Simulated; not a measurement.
# Optical spectrum of MgVBr2O, level by level, part 2 of 2

Aim: to see which settings the spectrum of MgVBr2O depends on, and what each costs.

DFT, PBE+U, plane-wave PAW, default files, scalar-relativistic, independent-particle optical response without local fields.

So far. Step 4 (Line width, 0.2 eV): The static polarisability stays at 1.43 Å, the least direct gap stays at 2.51 eV, the onset hardly moves (4.245 to 4.246 eV) and the strongest peak, at 7.89 eV before, now lies at 10.5 eV (another peak of like height takes the lead), at about the same cost.

## 6. A changed input

In this try the input is made faulty on purpose, to show what that does.

File input.yaml:

```yaml
crystal:
  lattice:
    - [4.3427508722, -0.0001300395, 0.0]
    - [0.0001740544, 3.9728429759, 0.0]
    - [0.0, 0.0, 18.64]
  atoms:
    - { symbol: Br, position: [8.2336e-06, 0.0001112266, 0.4022344921] }
    - { symbol: Br, position: [1.39024e-05, 0.0001222974, 0.5977655079] }
    - { symbol: V, position: [1.1068e-05, 0.500116762, 0.5], spin: 2.0 }
    - { symbol: Mg, position: [0.500011068, 0.000116762, 0.5] }
    - { symbol: O, position: [0.500011068, 0.500116762, 0.5] }
magnetization:
  spin_polarized: true
kpoints:
  mp_grid: { grid: [6, 7, 1] }
scf:
  occupations: { method: gaussian, width: 0.02 }
  max_iter: 60
hamiltonian:
  xc: pbe
  pseudopotentials: { kind: paw }
  hubbard: [{ species: V, l: d, u_eff: 3.25 }]
output:
  optics:
    e_range: [0, 15]
    de: 0.05
    sigma: 0.1
    nscf_kmesh: { grid: [10, 10, 1] }
    bands: { spectra_wanted_up_to: 15 }
    scissors: -12.0
```

On the command line:

```bash
dft run input.yaml --threads 4 --pin off --max-ram 8192MiB --backend cpu --events-out ev --progress --plain --runs-dir out
```

Numbers of over 12 decimals in the logs are rounded to 6 here.

Log:

```text
Warning: the atoms were moved onto the symmetric positions of the space group found under crystal.symmetry.tolerance 1.0e-5 (fractional; no operation is sought that the atoms, as they stand in a round, miss by more than twice it, and no atom is moved by as much as it), and the run uses the moved positions. Before a round's move an operation carried an atom to 5.04e-5 Å from where it should land, the largest such dist [...]
Warning: 4 symmetry operations that the atoms keep within the bar at which the run's group was sought (crystal.symmetry.tolerance 1.0e-5, or twice it) were not taken beside the 4 unitary ones that the detection took (of a slab, those that keep its plane). If the more symmetric cell is meant, write the vectors of crystal.lattice to more decimals, or, with the positions in fractional coordinates, give it by lengths and [...]
Br: projections on atomic orbitals take those of the free atom [Ar 3d10] 4s2 4p5, of charge +0.00 (hamiltonian.pseudopotentials.projection_atoms); the dataset's partial waves leave at most 2.8e-6 of an orbital's norm unspanned inside its sphere
V: projections on atomic orbitals take those of the free atom [Ne] 3s2 3p6 3d3 4s2, of charge +0.00 (hamiltonian.pseudopotentials.projection_atoms); the dataset's partial waves leave at most 5.8e-7 of an orbital's norm unspanned inside its sphere
Mg: projections on atomic orbitals take those of the free atom [He] 2s2 2p6 3s2, of charge +0.00 (hamiltonian.pseudopotentials.projection_atoms); the dataset's partial waves leave at most 2.0e-8 of an orbital's norm unspanned inside its sphere
O: projections on atomic orbitals take those of the free atom [He] 2s2 2p4, of charge +0.00 (hamiltonian.pseudopotentials.projection_atoms); the dataset's partial waves leave at most 1.9e-8 of an orbital's norm unspanned inside its sphere
Engine: dft, aarch64-unknown-linux-gnu
Pseudopotentials: kind: paw
Pseudopotential: Br, paw, valence charge 7, recommended cutoff 420 eV (normal), Br.paw
Pseudopotential: V, paw, valence charge 13, recommended cutoff 420 eV (normal), V.paw
Pseudopotential: Mg, paw, valence charge 10, recommended cutoff 420 eV (normal), Mg.paw
Pseudopotential: O, paw, valence charge 6, recommended cutoff 420 eV (normal), O.paw
Functional definition: PBE
  parameter kappa = 0.804
  parameter beta = 0.066725
  exchange = pbe_x(kappa = kappa, mu = beta*pi^2/3)
  correlation = pbe_c(beta = beta)
Crystal: 5 atoms, lattice volume = 321.597 Å³
Basis set: ecut = 420 eV, 6277 PW (Γ)
Bands: 28, of which v1, the nominal top of the filled ones, is band 22 counted from 1 (21 counted from 0)
Symmetry: 4 space group operations
Space group: P2/m (ITA 10), of the structure as read, at distance tolerance 6.9e-5 Å
[...]
WARN: output.optics: the band pass at 189 bands failed: optics analysis refused: output.optics.scissors = -12 eV cannot be applied: the least direct gap is 2.513522 eV, at k = (-0.500000, 0.200000, 0.000000) in fractional coordinates (k-point 48, solve channel 0, both counted from 0), and the shift would move that transition to zero photon energy or below. Give a shift above -2.513522 eV, or none. The run goes on with spectra that are summed over 28 bands without it; where that sum gives spectra that were to be completed, the notice optics_band_completion says what they give
NSCF: frozen V_eff on 52 k-points
WARN: output.optics: not made: optics analysis refused: output.optics.scissors = -12 eV cannot be applied: the least direct gap is 2.513522 eV, at k = (-0.500000, 0.200000, 0.000000) in fractional coordinates (k-point 48, solve channel 0, both counted from 0), and the shift would move that transition to zero photon energy or below. Give a shift above -2.513522 eV, or none. The run goes on to what it still can, and will not end as completed
SCF converged after 17 iterations
Magnetization: 3.0000 μB (23.0000 up, 20.0000 down)
Absolute magnetization: 3.1429 μB (∫|ρ↑−ρ↓|, with the PAW one-centre terms)
Spin contamination: 0.0119 ħ² per cell (⟨S²⟩ above its minimum at these occupations)
Per-site moments (μB) at R_I (Å): [(-0.010141, 1.111978), (-0.010141, 1.111978), (2.253562, 0.895692), (0.00211339, 0.819399), (0.033409, 0.819399)]
Free energy (F): -10973.287095 eV
Harris-Foulkes:  -10973.287095 eV  (|F-HF|=2.00e-11)
Internal energy: -10973.287095 eV  (E = F + TS)
E sigma→0 (E₀):  -10973.287095 eV
Fermi energy:    -0.198074 eV
--- Per-component energies (eV) ---
  E_band       = -978.510965
  E_kinetic    = 852.392834
  E_local      = -22621.946729  (includes V_loc(G=0)·N_el)
  E_nonlocal   = 245.036498
  E_hartree    = 10671.215416
  E_xc         = -760.952346
  E_vxc        = -502.196290  (∫ρ·V_xc dr)
  E_hubbard    = 1.016397  (on-site DFT+U / exact-exchange correction)
  E_vhub       = -3.888161  (the Hubbard potential's part of the band-sum identity)
  E_paw        = -6060.765917  (= ΣΔE_a)
  E_vpaw       = -290.342722  (= ΣTr[D̂ρ^β])
  E_aug_tail   = 0.002758  (compensation charges beyond the density's cutoff)
  E_ewald      = 6700.713995
  E_smearing   = -0.000000  (= −TS)
  E_closure    = 0.000000  (closes the sum)
  Σ components = -10973.287095   (vs F -10973.287095, Δ=0.00e0)
--- Band table (eV; the first three rows and the last of 44) ---
  k-point 0 ↑: bands = [... 18 lower, -3.6302, -3.5185, -3.4160, -3.1228, -2.4857, 1.1131, 1.2499, 1.2603, ... 2 higher]
  k-point 1 ↑: bands = [... 18 lower, -3.9410, -3.3607, -3.1313, -2.9269, -2.5841, 1.0750, 1.2589, 1.5595, ... 2 higher]
  k-point 2 ↑: bands = [... 18 lower, -4.2963, -3.2116, -2.8992, -2.8452, -2.8381, 1.0347, 1.3534, 2.3283, ... 2 higher]
  k-point 21 ↓: bands = [... 18 lower, -4.0856, -3.7287, 2.5251, 2.5947, 2.6247, 3.4435, 3.5322, 3.6808, ... 2 higher]
Occupation matrices written to <dir>
Error: optics analysis refused: output.optics.scissors = -12 eV cannot be applied: the least direct gap is 2.513522 eV, at k = (-0.500000, 0.200000, 0.000000) in fractional coordinates (k-point 48, solve channel 0, both counted from 0), and the shift would move that transition to zero photon energy or below. Give a shift above -2.513522 eV, or none
```

It took 1.9 min on 4 threads of Arm Neoverse V2, shared host; peak memory 3.2 GiB.

The run ended with an error after its SCF cycle had converged; no result of it is taken.

The program's message: “Error: optics analysis refused: output.optics.scissors = -12 eV cannot be applied: the least direct gap is 2.513522 eV, at k = (-0.500000, 0.200000, 0.000000) in fractional coordinates (k-point 48, so …”

The fault put into the input: a negative scissors shift larger than the direct gap (output.optics.scissors = -12.0).

The cure is to go back to the base run's input.

## 7. Spin-orbit coupling

Spin-orbit coupling splits p, d and f bands, most on heavy atoms, and doubles the states to solve for.

This step: DFT, PBE+U, plane-wave PAW, default files, with spin-orbit coupling, independent-particle optical response without local fields.

File input.yaml:

```yaml
crystal:
  lattice:
    - [4.3427508722, -0.0001300395, 0.0]
    - [0.0001740544, 3.9728429759, 0.0]
    - [0.0, 0.0, 18.64]
  atoms:
    - { symbol: Br, position: [8.2336e-06, 0.0001112266, 0.4022344921] }
    - { symbol: Br, position: [1.39024e-05, 0.0001222974, 0.5977655079] }
    - { symbol: V, position: [1.1068e-05, 0.500116762, 0.5], spin: 2.0, spin_axis: [0.0, 0.0, 1.0] }
    - { symbol: Mg, position: [0.500011068, 0.000116762, 0.5] }
    - { symbol: O, position: [0.500011068, 0.500116762, 0.5] }
magnetization:
  noncollinear: true
  spin_orbit: true
kpoints:
  mp_grid: { grid: [6, 7, 1] }
scf:
  occupations: { method: gaussian, width: 0.02 }
hamiltonian:
  xc: pbe
  pseudopotentials: { kind: paw_fr }
  hubbard: [{ species: V, l: d, u_eff: 3.25 }]
output:
  optics:
    e_range: [0, 15]
    de: 0.05
    sigma: 0.1
    nscf_kmesh: { grid: [10, 10, 1] }
    bands: { spectra_wanted_up_to: 15 }
```

Log:

```text
[...]
Warning: scf.convergence.dr2_threshold = 1e-7 eV is looser than 1e-11 eV, the default for `output.optics` on PAW and all-electron files: empty levels that such a close leaves unsettled move lines of the spectra; set scf.convergence.dr2_threshold to the tightest value that every SCF of the run reaches
[...]
Crystal: 5 atoms, lattice volume = 321.597 Å³
Basis set: ecut = 420 eV, 6277 PW (Γ)
Bands: 54, of which v1, the nominal top of the filled ones, is band 43 counted from 1 (42 counted from 0)
[...]
k-points: 22 of 42
[...]
SCF 1 converged in 15 iterations: F = -10974.137794 eV  dr2 = 4.20e-9
[...]
SCF converged after 15 iterations
Magnetization: |M| = 2.9992 μB,  M = (+0.0000, +0.0000, +2.9992) μB
[...]
Free energy (F): -10974.137794 eV
[...]
Fermi energy:    -0.196227 eV
[...]
(head of the table of spectra)
# eps_inf(xx yy zz) = 1.963804 2.007801 1.953635
# eps_inf_bands = all
# eps_inf_summed_bands(xx yy zz) = 1.941315 1.985653 1.929727
# eps_inf_completed(xx yy zz) = 1.963804 2.007801 1.953635
# k_sum = mesh_cells
# eps2_relative_error = 0.0009
# eps_inf_relative_error = 0.0043
# f_sum_n_eff(xx yy zz) = 24.572555 24.670850 24.033938 of n_electrons = 43.000000
# f_sum_n_eff_momentum_only(xx yy zz) = 21.601065 21.650646 21.042886
# n_bands = 177
# n_bands_set_by = photon_energy
# valid_up_to_ev = 20.600212
# evaluated_top_ev = 98.600000
# all_electron_strengths = true
# band_completion = completed
# lanczos_steps = 8
# wanted_up_to_ev = 15.000000
# change_inside_cells = 0.0009 (estimated)
```

It took 17 min on 4 threads; peak memory 6.3 GiB; 64 min of CPU time.

This step gave:

* magnetization: 2.999 μB
* static polarisability along x: 1.430 Å
* onset (0.5 % absorbance, or the direct gap if higher): 4.232 eV
* strongest absorbance peak: 10.48 eV
* peak absorbance: 14.69 %
* least direct gap on the mesh: 2.513 eV
* bands summed: 177
* spectra valid up to: 20.60 eV
* program's estimate of the k-sum error in Im epsilon: 0.09 %
* electrons in the f-sum: 24.57

The absorbance of the free sheet, E ∥ x has structure finer than the step of the table below, so its rows give means over 0.5 eV, whole bins alone (the curve runs from 0 to 15 eV). Peaks (eV: height): base run 6.20: 11.7, 7.90: 15.2, 9.10: 11.8, 10.65: 15.0, 12.10: 11.3; spin-orbit coupling 6.20: 11.7, 7.85: 14.7, 9.10: 11.4, 10.50: 14.7, 12.10: 11.5.

The runs together, line E ∥ x. The absorbance of the free sheet, E ∥ x by photon energy; means over each step:

```
photon energy (eV)  base run (%)  spin-orbit coupling (%)
               2.0             0                        0
               2.5        0.0109                   0.0109
               3.0       0.00579                  0.00598
               3.5        8.7e-4                  0.00121
               4.0         0.125                    0.145
               4.5         0.704                    0.808
               5.0          2.82                     2.77
               5.5          4.40                     4.40
               6.0          8.73                     8.92
               6.5          8.94                     8.68
               7.0          6.70                     6.78
               7.5          8.47                     8.73
               8.0          12.8                     12.5
               8.5          11.2                     11.2
               9.0          10.2                     10.1
               9.5          10.2                     10.2
              10.0          11.1                     11.3
              10.5          14.5                     14.2
              11.0          10.3                     10.4
              11.5          9.69                     9.69
              12.0          10.2                     10.3
              12.5          9.68                     9.66
              13.0          9.55                     9.44
              13.5          8.56                     8.59
              14.0          6.55                     6.52
              14.5          4.90                     5.00
```

The static polarisability stays at 1.43 Å, the least direct gap stays at 2.51 eV, the onset goes from 4.24 to 4.23 eV and the strongest peak, at 7.89 eV before, now lies at 10.5 eV (another peak of like height takes the lead), at 6.1 times the base run's time.

## 8. Functional r2SCAN

r2SCAN is a meta-GGA; through the kinetic-energy density it tends to open gaps somewhat over a GGA.

This step: DFT, r2SCAN+U, plane-wave PAW, default files, scalar-relativistic, independent-particle optical response without local fields.

input.yaml, the sections that differ from step 7:

```yaml
crystal:
  lattice:
    - [4.3427508722, -0.0001300395, 0.0]
    - [0.0001740544, 3.9728429759, 0.0]
    - [0.0, 0.0, 18.64]
  atoms:
    - { symbol: Br, position: [8.2336e-06, 0.0001112266, 0.4022344921] }
    - { symbol: Br, position: [1.39024e-05, 0.0001222974, 0.5977655079] }
    - { symbol: V, position: [1.1068e-05, 0.500116762, 0.5], spin: 2.0 }
    - { symbol: Mg, position: [0.500011068, 0.000116762, 0.5] }
    - { symbol: O, position: [0.500011068, 0.500116762, 0.5] }
magnetization:
  spin_polarized: true
hamiltonian:
  xc: r2scan
  pseudopotentials: { kind: paw }
  hubbard: [{ species: V, l: d, u_eff: 3.25 }]
# kpoints, scf, output: as in step 7
```

Log:

```text
[...]
Crystal: 5 atoms, lattice volume = 321.597 Å³
Basis set: ecut = 500 eV, 8175 PW (Γ), exchange–correlation on 128×120×576 points (64 copies of the dense FFT grid, shifted against one another)
Bands: 28, of which v1, the nominal top of the filled ones, is band 22 counted from 1 (21 counted from 0)
[...]
k-points: 22 of 42
[...]
SCF 1 converged in 19 iterations: F = -11002.706870 eV  dr2 = 2.06e-12
[...]
SCF converged after 19 iterations
Magnetization: 3.0000 μB (23.0000 up, 20.0000 down)
[...]
Free energy (F): -11002.706870 eV
[...]
Fermi energy:    -0.236806 eV
[...]
(head of the table of spectra)
# eps_inf(xx yy zz) = 1.825583 1.848050 1.815800
# eps_inf_bands = all
# eps_inf_summed_bands(xx yy zz) = 1.802669 1.825591 1.791695
# eps_inf_completed(xx yy zz) = 1.825583 1.848050 1.815800
# k_sum = mesh_cells
# eps2_relative_error = 0.0006
# eps_inf_relative_error = 0.0043
# f_sum_n_eff(xx yy zz) = 25.490550 25.598628 24.963717 of n_electrons = 43.000000
# f_sum_n_eff_momentum_only(xx yy zz) = 20.405690 20.479908 19.909123
# n_bands = 87
# n_bands_set_by = photon_energy
# valid_up_to_ev = 21.291472
# evaluated_top_ev = 102.100000
# all_electron_strengths = true
# band_completion = completed
# lanczos_steps = 9
# wanted_up_to_ev = 15.000000
# change_inside_cells = 0.0010 (estimated)
```

The job ended after 5.5 min (4 threads; peak memory 4.1 GiB; 20 min of CPU time).

This step gave:

```
magnetization                                         : 3.000 μB
absolute magnetization                                : 3.115 μB
site moments                                          : -0.003787, -0.003787, 2.297, 7.89e-4, 0.03719 μB
static polarisability along x                         : 1.225 Å
onset (0.5 % absorbance, or the direct gap if higher) : 5.266 eV
strongest absorbance peak                             : 8.726 eV
peak absorbance                                       : 15.49 %
least direct gap on the mesh                          : 3.590 eV
bands summed                                          : 87
spectra valid up to                                   : 21.29 eV
program's estimate of the k-sum error in Im epsilon   : 0.06 %
electrons in the f-sum                                : 25.49
```

The absorbance of the free sheet, E ∥ x has structure finer than the step of the table below, so its rows give means over 0.5 eV, whole bins alone (the curve runs from 0 to 15 eV). Peaks (eV: height): base run 6.20: 11.7, 7.90: 15.2, 9.10: 11.8, 10.65: 15.0, 12.10: 11.3; functional r2SCAN 7.10: 13.2, 8.75: 15.4, 11.25: 14.8, 12.85: 11.8.

The runs together, line E ∥ x. The absorbance of the free sheet, E ∥ x by photon energy; means over each step:

```
photon energy (eV)  base run (%)  functional r2SCAN (%)
               2.0             0                      0
               2.5        0.0109                      0
               3.0       0.00579                      0
               3.5        8.7e-4                0.00650
               4.0         0.125                0.00699
               4.5         0.704                0.00137
               5.0          2.82                 0.0660
               5.5          4.40                   1.75
               6.0          8.73                   3.00
               6.5          8.94                   4.81
               7.0          6.70                   9.72
               7.5          8.47                   9.17
               8.0          12.8                   7.30
               8.5          11.2                   11.2
               9.0          10.2                   13.4
               9.5          10.2                   10.3
              10.0          11.1                   10.7
              10.5          14.5                   10.9
              11.0          10.3                   12.3
              11.5          9.69                   13.5
              12.0          10.2                   10.5
              12.5          9.68                   10.0
              13.0          9.55                   10.9
              13.5          8.56                   10.1
              14.0          6.55                   9.66
              14.5          4.90                   8.54
```

The static polarisability goes from 1.43 to 1.22 Å, the least direct gap goes from 2.51 to 3.59 eV, the onset goes from 4.24 to 5.27 eV and the strongest peak goes from 7.89 to 8.73 eV, at 1.9 times the base run's time.

## 9. The ladder

Missteps, static runs and runs along another axis are left out of this table.

Times are for 4 threads of Arm Neoverse V2, shared host. The series side by side:

```
no.                  run  static polarisability along x (Å)  least direct gap on the mesh (eV)  strongest absorbance peak (eV)  onset (0.5 % absorbance, or the direct gap if higher) (eV)     time  memory (GiB)
  1             spectrum                              1.428                              2.514                           7.892                                                       4.245  2.8 min           3.2
  2   line width, 0.2 eV                              1.429                              2.514                           10.50                                                       4.246  2.7 min           3.2
  3   scissors of 0.5 eV                              1.348                              3.014                           8.392                                                       4.723  2.8 min           3.1
  4  spin-orbit coupling                              1.430                              2.513                           10.48                                                       4.232   17 min           6.3
  5    functional r2SCAN                              1.225                              3.590                           8.726                                                       5.266  5.5 min           4.1
```

## 10. Outcome

```yaml
static_polarisability_along_x: 1.43 Å
onset_0p5_absorbance_or_the_direct_gap_if_higher: 4.24 eV
strongest_absorbance_peak: 7.89 eV
peak_absorbance: 15.3 %
```

The static polarisability, missteps apart, moves most in “functional r2SCAN” (-14 %) and “scissors of 0.5 eV” (-6 %). It changes by under 1 % in “spin-orbit coupling” and “line width, 0.2 eV”. The absorbance passes 0.5 % only at 4.24 eV, 1.73 eV above the least direct gap: the lowest transitions are weak or forbidden for this polarisation, or few states take part. Across the runs of step 9 the static polarisability along x runs from 1.22 Å (functional r2SCAN) to 1.43 Å (spin-orbit coupling), while the wall time spans a factor of 6.4. Excitons and phonon-assisted transitions are missing, and so are local fields. In the base run ε includes the program's bounded estimate of what the bands above those summed add. The magnetic state comes from one start and need not be the lowest. In the base run the cell is 18.6 Å high, and the in-plane polarisability is (ε − 1) times that height over 4π; a run in another cell uses its own height.

[Logs are printed without paths, hosts, clocks, repeated set-up lines and the standing remarks that a program may print on its own settings, such as how far it seeks lower states.]

[Hosts, paths, dates, database ids (printed as entryN), source tags and the programs' standing remarks are cut or masked in the printed files.]
